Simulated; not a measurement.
# NaNbO3 (Lueshite): the gap up the ladder of methods, part 2 of 2

Aim: the gap of NaNbO3 (Lueshite) at several levels of theory on one structure, with the time that each takes.

Density functionals, hybrids and G0W0, plane waves, PAW. Known limits of the many-body steps: finite bands, screening cutoff and k mesh; no spin-orbit coupling in G0W0.

So far. Step 5 (PBE0 on the 4×4×4 mesh): Over mesh and listed points the gap is 4.906 eV, direct, at k = Γ. PBE0 against HSE06: 4.906 − 4.150 = +0.756 eV, with the same mesh, files and cutoff, and both edges at the same k points. Step 6 (G0W0@LDA, 4×4×4 mesh, 654 empty bands, screening to 180 …): Over all 13 irreducible mesh points the G0W0 gap is 4.293 eV, direct, at k = Γ. The LDA gap of this run on the mesh is 2.723 eV.

In doubt: masses and optical values from hybrid runs of this build are listed as unsure (steps 7, 8), which bears on the screening that GW takes from such a start.

## Step 7: G0W0@HSE06, 4×4×4 mesh, 654 empty bands, screening to 180 eV

This step: G0W0 on HSE06, plane waves, PAW.

The input, input.yaml:

```yaml
crystal:
  lattice:
    - [2.7428292764, 1.5835732211, 4.576709489]
    - [-2.7428292764, 1.5835732211, 4.576709489]
    - [0.0, -3.1671464421, 4.576709489]
  atoms:
    - { symbol: Na, position: [0.0019519153, 0.0019519153, 0.0019519153] }
    - { symbol: Na, position: [0.5019519153, 0.5019519153, 0.5019519153] }
    - { symbol: Nb, position: [0.7394924672, 0.7394924672, 0.7394924672] }
    - { symbol: Nb, position: [0.2394924672, 0.2394924672, 0.2394924672] }
    - { symbol: O, position: [0.9705623908, 0.4124732411, 0.5405199856] }
    - { symbol: O, position: [0.4124732411, 0.5405199856, 0.9705623908] }
    - { symbol: O, position: [0.5405199856, 0.9705623908, 0.4124732411] }
    - { symbol: O, position: [0.9124732411, 0.4705623908, 0.0405199856] }
    - { symbol: O, position: [0.0405199856, 0.9124732411, 0.4705623908] }
    - { symbol: O, position: [0.4705623908, 0.0405199856, 0.9124732411] }
kpoints:
  mp_grid: { grid: [4, 4, 4] }
hamiltonian:
  xc: hse06
scf:
  occupations: { method: fixed }
gw:
  n_empty_bands: 654
  ecut_chi: 180.0
  qp_bands: [v3, c3]
  qp_kpoints: band_edges
  screening: { model: contour_deformation }
```

Started as:

```
> dft run input.yaml --threads 3 --pin off --max-ram 92160MiB --backend cuda --events-out ev --progress --plain --runs-dir out --devices 1 --max-vram 13GiB  # rebuilt from the run's record
```

Numbers of over 12 decimals in the logs are rounded to 6 here.

What it wrote:

```text
GPUs: using 1 of 1 available (devices: 1).
[...]
GPU FFT provider: cuFFT
GPU libraries: cuBLAS 13.8.2, cuFFT 12.4.0, cuSOLVER 12.3.4
Crystal: 10 atoms, lattice volume = 119.273 Å³
Basis set: ecut = 420 eV, 2331 PW (Γ)
Bands: 50, of which v1, the nominal top of the filled ones, is band 40 counted from 1 (39 counted from 0)
Symmetry: 6 space group operations
[...]
k-points: 13 of 64 (time reversal used)
[...]
1    38      6.0235   -25.7892     4.0317   -21.7415  0.7619     6.0075     6.0075  root
     1    39      6.1290   -25.7545     4.0210   -21.7201  0.7617     6.1156     6.1156  root
[...]
11    40      5.8430   -25.5168     4.0406   -21.4437  0.7604     5.8106     5.8106  root
    11    41     11.4337   -13.8053    -4.7614   -19.1537  0.7957    12.0243    12.0207  root
    11    42     11.4337   -13.8053    -4.7614   -19.1537  0.7957    12.0243    12.0207  root
    11    43     12.4702   -14.3989    -5.0078   -20.0192  0.7814    13.0874    13.0827  root
[key lines of the parts left out:]
Free energy (F): -15495.495956 eV
Fermi energy:    6.284220 eV
```

It took 2.9 min on 1 × NVIDIA H100 80GB HBM3 (shared by 6 runs) with 3 threads of AMD EPYC 7R13 (Zen 3), shared host; peak memory 2.8 GiB; 3.8 min of CPU time.

Numbers from this step:

- bands summed: 694
- RPA ε∞ on this mesh (eigenvalues): 3.793, 3.994, 3.994
- plane waves in the screening matrix: 647
- G0W0 gap over the corrected points: 4.706 eV
- k of the valence top: 0, 0, 0
- k of the conduction bottom: 0, 0, 0
- starting gap on the mesh: 4.150 eV
- Z at the valence top: 0.7624
- Z at the conduction bottom: 0.8080
- least direct G0W0 gap over the corrected points: 4.706 eV

Over 12 of 13 irreducible mesh points the G0W0 gap is 4.706 eV, direct, at k = Γ. The HSE06 gap of this run on the mesh is 4.150 eV. The two states that bound the G0W0 gap lie that far apart at the start, so the correction of the gap is 4.706 − 4.150 = +0.556 eV. G0W0@HSE06 against G0W0@LDA with 694 bands: 4.706 − 4.293 = +0.413 eV, with the same mesh, files and cutoffs, and both edges at the same k points.

## Step 8: G0W0@PBE0, 4×4×4 mesh, 654 empty bands, screening to 180 eV

This step: G0W0 on PBE0, plane waves, PAW.

input.yaml, as its differences from that of step 7:

```diff
@@ -19,3 +19,3 @@
 hamiltonian:
-  xc: hse06
+  xc: pbe0
 scf:
```

What it wrote:

```text
GPUs: using 1 of 1 available (devices: 1).
[...]
GPU FFT provider: cuFFT
GPU libraries: cuBLAS 13.8.2, cuFFT 12.4.0, cuSOLVER 12.3.4
Crystal: 10 atoms, lattice volume = 119.273 Å³
Basis set: ecut = 420 eV, 2331 PW (Γ)
Bands: 50, of which v1, the nominal top of the filled ones, is band 40 counted from 1 (39 counted from 0)
Symmetry: 6 space group operations
[...]
k-points: 13 of 64 (time reversal used)
[...]
1    38      5.6259   -25.7977     3.8826   -22.1515  0.7759     5.8617     5.8623  root
     1    39      5.7323   -25.7591     3.8719   -22.1264  0.7757     5.9708     5.9714  root
[...]
11    40      5.4442   -25.5227     3.8885   -21.8525  0.7747     5.6620     5.6625  root
    11    41     11.8070   -13.7758    -4.6387   -18.7407  0.8083    12.1341    12.1332  root
    11    42     11.8070   -13.7758    -4.6387   -18.7407  0.8083    12.1341    12.1332  root
    11    43     12.8569   -14.3790    -4.8627   -19.5983  0.7955    13.2148    13.2136  root
[key lines of the parts left out:]
Free energy (F): -15495.647365 eV
Fermi energy:    5.886399 eV
```

The job ended after 2.4 min (1 × NVIDIA H100 80GB HBM3 (shared by 6 runs) with 3 threads; peak memory 2.8 GiB; 3.4 min of CPU time).

Numbers from this step:

```yaml
bands_summed: 694
rpa_eps_infinity_on_this_mesh_eigenvalues: 3.559, 3.742, 3.742
plane_waves_in_the_screening_matrix: 647
g0w0_gap_over_the_corrected_points: 4.947 eV
k_of_the_valence_top: 0, 0, 0
k_of_the_conduction_bottom: 0, 0, 0
starting_gap_on_the_mesh: 4.906 eV
z_at_the_valence_top: 0.7762
z_at_the_conduction_bottom: 0.8195
least_direct_g0w0_gap_over_the_corrected_points: 4.947 eV
```

Over 12 of 13 irreducible mesh points the G0W0 gap is 4.947 eV, direct, at k = Γ. The PBE0 gap of this run on the mesh is 4.906 eV. The two states that bound the G0W0 gap lie that far apart at the start, so the correction of the gap is 4.947 − 4.906 = +0.041 eV. G0W0@PBE0 against G0W0@HSE06 with 694 bands: 4.947 − 4.706 = +0.241 eV, with the same mesh, files and cutoffs, and both edges at the same k points.

## Step 9: The ladder

Each gap is the least one over the points named; times are wall times on shared hosts, not benchmarks. A G0W0 time includes the run's own self-consistent start. Runs with listed points see these and the mesh alone, so an edge that moves elsewhere is missed. Rows marked * are further runs, not shown as steps, whose inputs differ from the G0W0 step on the same start in the columns given; solver thresholds can differ too.

```csv
level,mesh,"files, cutoff","bands summed, screening",points,gap (eV),valence top,conduction bottom,least direct gap (eV),time
LDA,6×6×6,"soft_2 PAW, 420 eV",-,mesh and path,2.723,"(0.500, 0.000, 0.500)",Γ,2.724,8.6 s
LDA+SOC,6×6×6,"soft_2 PAW, 420 eV",-,mesh and listed points,2.695,Γ,Γ,2.695,12 s
HSE06,4×4×4,"soft_2 PAW, 420 eV",-,mesh and listed points,4.150,Γ,Γ,4.150,24 s
PBE0,4×4×4,"soft_2 PAW, 420 eV",-,mesh and listed points,4.906,Γ,Γ,4.906,34 s
G0W0@LDA*,4×4×4,"soft_2 PAW, 420 eV","147, 54 eV",all 13 irreducible mesh points,4.368,Γ,Γ,4.368,19 s
G0W0@LDA*,4×4×4,"soft_2 PAW, 420 eV","343, 108 eV",all 13 irreducible mesh points,4.241,Γ,Γ,4.241,31 s
G0W0@LDA,4×4×4,"soft_2 PAW, 420 eV","694, 180 eV",all 13 irreducible mesh points,4.293,Γ,Γ,4.293,63 s
G0W0@LDA*,2×2×2,"soft_2 PAW, 420 eV","343, 108 eV",all 4 irreducible mesh points,4.202,Γ,Γ,4.202,9.4 s
G0W0@HSE06,4×4×4,"soft_2 PAW, 420 eV","694, 180 eV",12 of 13 irreducible mesh points,4.706,Γ,Γ,4.706,2.9 min
G0W0@PBE0,4×4×4,"soft_2 PAW, 420 eV","694, 180 eV",12 of 13 irreducible mesh points,4.947,Γ,Γ,4.947,2.4 min
```

## Step 10: What came out

```yaml
lda_over_mesh_and_path: 2.723 eV
lda_soc_over_mesh_and_listed_points: 2.695 eV
hse06_over_mesh_and_listed_points: 4.150 eV
pbe0_over_mesh_and_listed_points: 4.906 eV
g0w0_lda_694_bands_4x4x4_over_all_13_irreducible_mesh_points: 4.293 eV
g0w0_hse06_over_12_of_13_irreducible_mesh_points: 4.706 eV
g0w0_pbe0_over_12_of_13_irreducible_mesh_points: 4.947 eV
known_limits: finite bands, screening cutoff and k mesh; no spin-orbit coupling in G0W0
```

The rows run from 2.695 eV (LDA+SOC) to 4.947 eV (G0W0@PBE0). They differ in mesh, bands and screening cutoff of G0W0 and the points over which the gap was sought as well as in level, so only pairs that share these are like for like. PBE0 against HSE06: 4.906 − 4.150 = +0.756 eV, with the same mesh, files and cutoff, and both edges at the same k points. G0W0@HSE06 against G0W0@LDA with 694 bands: 4.706 − 4.293 = +0.413 eV, with the same mesh, files and cutoffs, and both edges at the same k points. G0W0@PBE0 against G0W0@HSE06 with 694 bands: 4.947 − 4.706 = +0.241 eV, with the same mesh, files and cutoffs, and both edges at the same k points. G0W0@LDA (694 bands, 4×4×4) moves the gap of its own start on the mesh by 4.293 − 2.723 = +1.570 eV, between the same two levels. Both edges that LDA shows over mesh and path lie at k points where levels were corrected. G0W0 has the valence top at another k point than that. Levels at other points were not corrected, so a lower G0W0 gap elsewhere in the zone is not ruled out. G0W0@HSE06 moves the gap of its own start on the mesh by 4.706 − 4.150 = +0.556 eV, between the same two levels. Both edges that HSE06 shows over mesh and listed points lie at k points where levels were corrected. Levels at other points were not corrected, so a lower G0W0 gap elsewhere in the zone is not ruled out. G0W0@PBE0 moves the gap of its own start on the mesh by 4.947 − 4.906 = +0.041 eV, between the same two levels. Both edges that PBE0 shows over mesh and listed points lie at k points where levels were corrected. Levels at other points were not corrected, so a lower G0W0 gap elsewhere in the zone is not ruled out. What spin-orbit coupling does to the G0W0 levels was not computed, so no sum with the G0W0 gap is formed. For G0W0@LDA: from 147 bands and 54 eV to 694 bands and 180 eV the gap moves by 4.293 − 4.368 = −0.075 eV (rung by rung 4.368, 4.241, 4.293 eV); bands and screening cutoff rise together, so their parts are not told apart. The gap turns back along the series (4.368, 4.241, 4.293 eV), so no line is drawn and the limit is not known. The other G0W0 rows are shown at one basis each (694 bands), so their distance from the limit is not known here. With the 2×2×2 mesh in place of the 4×4×4 mesh and all else as in the G0W0@LDA row with 343 bands, the gap differs by 4.202 − 4.241 = −0.039 eV, and that of the start by 2.691 − 2.723 = −0.032 eV. The G0W0 runs are scalar-relativistic. G0W0@LDA runs of this series with other atomic data on the same mesh, not shown as steps, give 4.326 eV (hard PAW, 930 eV, 1009 bands, screening to 234 eV); where bands and cutoffs differ too, the part of the files is not isolated.

[Paths, hosts, dates, memory and timing lines, banners, echoed tables and standing remarks are left out of the program output.]

[Logs are printed without paths, hosts, clocks, repeated set-up lines and the standing remarks that a program may print on its own settings, such as how far it seeks lower states.]

[Runs of the session that timed out or met a known fault of the program may be left out.]

[Cells called generated may have been cut or substituted from an entry of the Crystallography Open Database or the Materials Project.]

[Hosts, paths, dates, database ids (printed as entryN), source tags and the programs' standing remarks are cut or masked in the printed files.]

[Where an RPA ε∞ is given, it is that of the G0W0 mesh and is not shown converged in it. Names of k-points follow the symmetry that the program found, which can be lower than the space group named. Band edges on a path are those of the sampled points; other points can move an edge, and change direct to indirect where valleys lie close.]

[Hybrid gaps are those of their k-mesh and are not shown converged in it.]
